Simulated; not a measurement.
# GdRu2: parallel and opposed starts, part 2 of 2

Aim: find out whether GdRu2 carries moments, and which collinear order costs least.

Plane-wave spin-polarised DFT; first run at PBE with U = 6 eV on Gd f; each input names its own settings.

So far, largest site moment (μB): step 2 (run 1 (ferro ++)) 7.13; step 3 (order 2, typed as antiferro +−) 7.08; step 4 (order 3, typed as antiferro q=(0,0,1/2) +−+−) 7.09; step 5 (start 4: antiferro q=(1/2,1/2,1/2) +−+−) 7.09.

## 6. Run 5 (antiferro q=(0,1/2,1/2) +−+−)

Level of this step: PBE with U = 6 eV on Gd f; plane-wave spin-polarised DFT, collinear, PAW, self-consistent single point; PAW set soft_1.

The density is converged from the given moments; the state reached depends on that start.

This order needs a doubled cell of 12 atoms.

This run holds the same structure in another cell (a 10.661 → 5.331 Å, b 9.228 → 10.661 Å, α 33.6 → 30.1°, β 30.1 → 54.8°, γ 30.1 → 60.1°).

File input.yaml:

```yaml
crystal:
  lattice:
    - [2.6698166534, 1.5414193635, 4.3487462335]
    - [-5.3396333068, 3.082838727, 8.697492467]
    - [-2.6698166534, -1.5414193635, 8.697492467]
  atoms:
    - { symbol: Gd, position: [0.37505074, 0.0, 0.37505074], spin: 7.0 }
    - { symbol: Gd, position: [0.37505074, 0.5, 0.37505074], spin: -7.0 }
    - { symbol: Gd, position: [0.62500757, 0.0, 0.62500757], spin: 7.0 }
    - { symbol: Gd, position: [0.62500757, 0.5, 0.62500757], spin: -7.0 }
    - { symbol: Ru, position: [0.99999588, 0.0, 0.99999588] }
    - { symbol: Ru, position: [0.99999588, 0.5, 0.99999588] }
    - { symbol: Ru, position: [4.895e-05, 0.750022405, 0.50000414] }
    - { symbol: Ru, position: [4.895e-05, 0.250022405, 0.50000414] }
    - { symbol: Ru, position: [0.50000414, 0.0, 4.895e-05] }
    - { symbol: Ru, position: [0.50000414, 0.5, 4.895e-05] }
    - { symbol: Ru, position: [4.895e-05, 0.249977595, 4.895e-05] }
    - { symbol: Ru, position: [4.895e-05, 0.749977595, 4.895e-05] }
magnetization:
  spin_polarized: true
kpoints:
  mp_grid: { grid: [8, 4, 8] }
hamiltonian:
  xc: pbe
  hubbard:
    sites: [{ species: Gd, l: f, u_eff: 6.0 }]
    projectors: ortho-atomic
  pseudopotentials: { kind: paw, paw: { folder: soft_1 } }
scf:
  occupations: { method: fermi_dirac, width: 0.05 }
  lower_state_search: "off"
checkpoint:
  write: ground.run
  compress: false
  write_wavefunctions: false
  write_every: 100000
```

The run is started by

```
$ dft run input.yaml --threads 4 --pin off --max-ram 15360MiB --backend cpu --events-out ev --progress --plain --runs-dir out
```

Numbers of over 12 decimals in the logs are rounded to 6 here.

The log of the run:

```text
[...]
Crystal: 12 atoms, lattice volume = 214.757 Å³
Basis set: ecut = 420 eV, 4185 PW (Γ), FFT grids on a1, a2−a3, −a1+a3
Bands: 137, of which v1, the nominal top of the filled ones, is band 100 counted from 1 (99 counted from 0)
Symmetry: 2 space group operations
[...]
k-points: 86 of 256 (time reversal used)
[...]
Free energy (F): -84362.213429 eV
[...]
Internal energy: -84362.094320 eV  (E = F + TS)
E sigma→0 (E₀):  -84362.153875 eV
Entropy (-TS):   -0.119110 eV (-9.926 meV/atom)
Fermi energy:    19.000981 eV
[...]
Occupation matrices written to <dir>
[key lines of the parts left out:]
SCF converged after 17 iterations
Magnetization: 0.0000 μB (100.0000 up, 100.0000 down)
```

Run time: 2.3 min. Hardware: 4 threads of Arm Neoverse V1, shared host; peak memory 3.7 GiB.

The run ends antiferromagnetic, with moments up to 7.09 μB, 6.16 meV an atom above the first run in free energy.

## 7. Order 6, typed as antiferro q=(0,0,1/2) +−−+

The cell is doubled to 12 atoms to hold this order.

input.yaml, the sections that differ from step 6:

```yaml
crystal:
  lattice:
    - [2.6698166534, 1.5414193635, 4.3487462335]
    - [-2.6698166534, 1.5414193635, 4.3487462335]
    - [0.0, -6.165677454, 8.697492467]
  atoms:
    - { symbol: Gd, position: [0.37505074, 0.37505074, 0.18752537], spin: 7.0 }
    - { symbol: Gd, position: [0.37505074, 0.37505074, 0.68752537], spin: -7.0 }
    - { symbol: Gd, position: [0.62500757, 0.62500757, 0.312503785], spin: -7.0 }
    - { symbol: Gd, position: [0.62500757, 0.62500757, 0.812503785], spin: 7.0 }
    - { symbol: Ru, position: [0.99999588, 0.99999588, 0.49999794] }
    - { symbol: Ru, position: [0.99999588, 0.99999588, 0.99999794] }
    - { symbol: Ru, position: [4.895e-05, 4.895e-05, 0.25000207] }
    - { symbol: Ru, position: [4.895e-05, 4.895e-05, 0.75000207] }
    - { symbol: Ru, position: [0.50000414, 4.895e-05, 2.4475e-05] }
    - { symbol: Ru, position: [0.50000414, 4.895e-05, 0.500024475] }
    - { symbol: Ru, position: [4.895e-05, 0.50000414, 2.4475e-05] }
    - { symbol: Ru, position: [4.895e-05, 0.50000414, 0.500024475] }
kpoints:
  mp_grid: { grid: [8, 8, 4] }
# magnetization, hamiltonian, scf, checkpoint: as in step 6
```

The log of the run:

```text
[...]
Crystal: 12 atoms, lattice volume = 214.757 Å³
Basis set: ecut = 420 eV, 4197 PW (Γ)
Bands: 137, of which v1, the nominal top of the filled ones, is band 100 counted from 1 (99 counted from 0)
Symmetry: 2 space group operations
[...]
k-points: 78 of 256 (time reversal used)
[...]
Starting moments: Σ|m| = 28 μB on 4 of 12 sites
[...]
Free energy (F): -84362.218871 eV
[...]
Internal energy: -84362.102018 eV  (E = F + TS)
E sigma→0 (E₀):  -84362.160445 eV
Entropy (-TS):   -0.116854 eV (-9.738 meV/atom)
Fermi energy:    19.002148 eV
[...]
Occupation matrices written to <dir>
[key lines of the parts left out:]
SCF converged after 18 iterations
Magnetization: 0.0000 μB (100.0000 up, 100.0000 down)
```

Elapsed: 2.2 min, on 4 threads; peak memory 3.4 GiB; 8.7 min of CPU time.

The run ends antiferromagnetic, with moments up to 7.09 μB, 5.71 meV an atom above the first run in free energy.

## 8. Energies of the orders

Lowest of the starts tried; no proof of the ground state. Ranking, by row:

| typed order | final state | order kept | energy over the lowest (meV an atom) | energy (meV a magnetic atom) | largest moment (μB) | net moment (μB a cell) | atoms |
| --- | --- | --- | --- | --- | --- | --- | --- |
| ferro ++ | ferromagnetic | yes | 0 | 0 | 7.129 | 13.45 | 6 |
| antiferro q=(0,0,1/2) +--+ | antiferromagnetic | yes | 5.711 | 17.13 | 7.088 | 0 | 12 |
| antiferro q=(1/2,1/2,1/2) +-+- | antiferromagnetic | yes | 5.713 | 17.14 | 7.088 | 0 | 12 |
| antiferro q=(0,0,1/2) +-+- | antiferromagnetic | yes | 5.812 | 17.44 | 7.091 | 0 | 12 |
| antiferro q=(0,1/2,1/2) +-+- | antiferromagnetic | yes | 6.164 | 18.49 | 7.087 | 0 | 12 |
| antiferro +- | antiferromagnetic | yes | 6.856 | 20.57 | 7.083 | 0 | 6 |

## 9. Check by the couplings

Couplings from a run on the lowest state (constrained moments), the nearest shells, then any above a tenth of the largest J:

| pair | distance (Å) | mean J (meV) | range within the shell (meV) |
| --- | --- | --- | --- |
| Gd–Gd | 3.26 | 1.27 | 0 |
| Gd–Gd | 3.27 | 1.25 | 0 |
| Gd–Gd | 5.33 | 0.409 | 0 |
| Gd–Gd | 5.34 | 0.407 | 0 |
| Gd–Gd | 6.25 | 0.361 | 0 |
| Gd–Gd | 6.26 | 0.362 | 0 |
| Gd–Gd | 7.55 | 0.0608 | 0 |
| Gd–Gd | 8.21 | 0.0128 | 0 |

With E = −Σ J e·e over ordered pairs, summed pair by pair out to 11.17 Å, the orders cost (meV a magnetic atom):

| typed order | self-consistent | from the couplings |
| --- | --- | --- |
| ferro ++ | 0.0 | 0.0 |
| antiferro q=(0,0,1/2) +--+ | 17.1 | 16.5 |
| antiferro q=(1/2,1/2,1/2) +-+- | 17.1 | 16.5 |
| antiferro q=(0,0,1/2) +-+- | 17.4 | 15.6 |
| antiferro q=(0,1/2,1/2) +-+- | 18.5 | 17.0 |
| antiferro +- | 20.6 | 20.1 |

## 10. Summary of results

```json
{
  "lowest state found": "ferromagnetic (typed ferro ++)",
  "largest site moment in that state": "7.13 μB",
  "net moment a cell in that state": "13.4 μB",
  "next state": "antiferromagnetic, 17.1 meV a magnetic atom higher"
}
```

In words: Of the runs that finished, the ferromagnetic state from the start «ferro ++» lies lowest, with moments up to 7.13 μB, 17 meV a magnetic atom below the next, an antiferromagnetic state. The moments on Gd change by no more than 1 % between the orders, so they keep their size. The couplings rank the orders otherwise than the self-consistent runs; why was not tested.

What this leaves open: Only free energies at a smearing of 0.05 eV are compared; with states at the Fermi level the differences shift at zero width. Only 6 distinct end states were reached, which is no proof of the ground state: further patterns and wavevectors are not in the ranking. The cell is a computed entry of a database, at its computed volume; whether it is the phase that this substance takes at low temperature was not checked, so the results belong to this structure alone. The program's own search for lower states was off in the run that this rests on. The 4f shell is half filled, so it carries no orbital moment to first order.

[Logs and program files are shortened in this print: banners, set-up blocks, solver, clock and traceback lines can be left out without a mark of their own.]

[Logs are printed without paths, hosts, clocks, repeated set-up lines and the standing remarks that a program may print on its own settings, such as how far it seeks lower states.]

[Hosts, paths, dates, database ids (printed as entryN), source tags and the programs' standing remarks are cut or masked in the printed files.]

[Where a cell is said to come from a database of computed structures, the database is the Materials Project.]
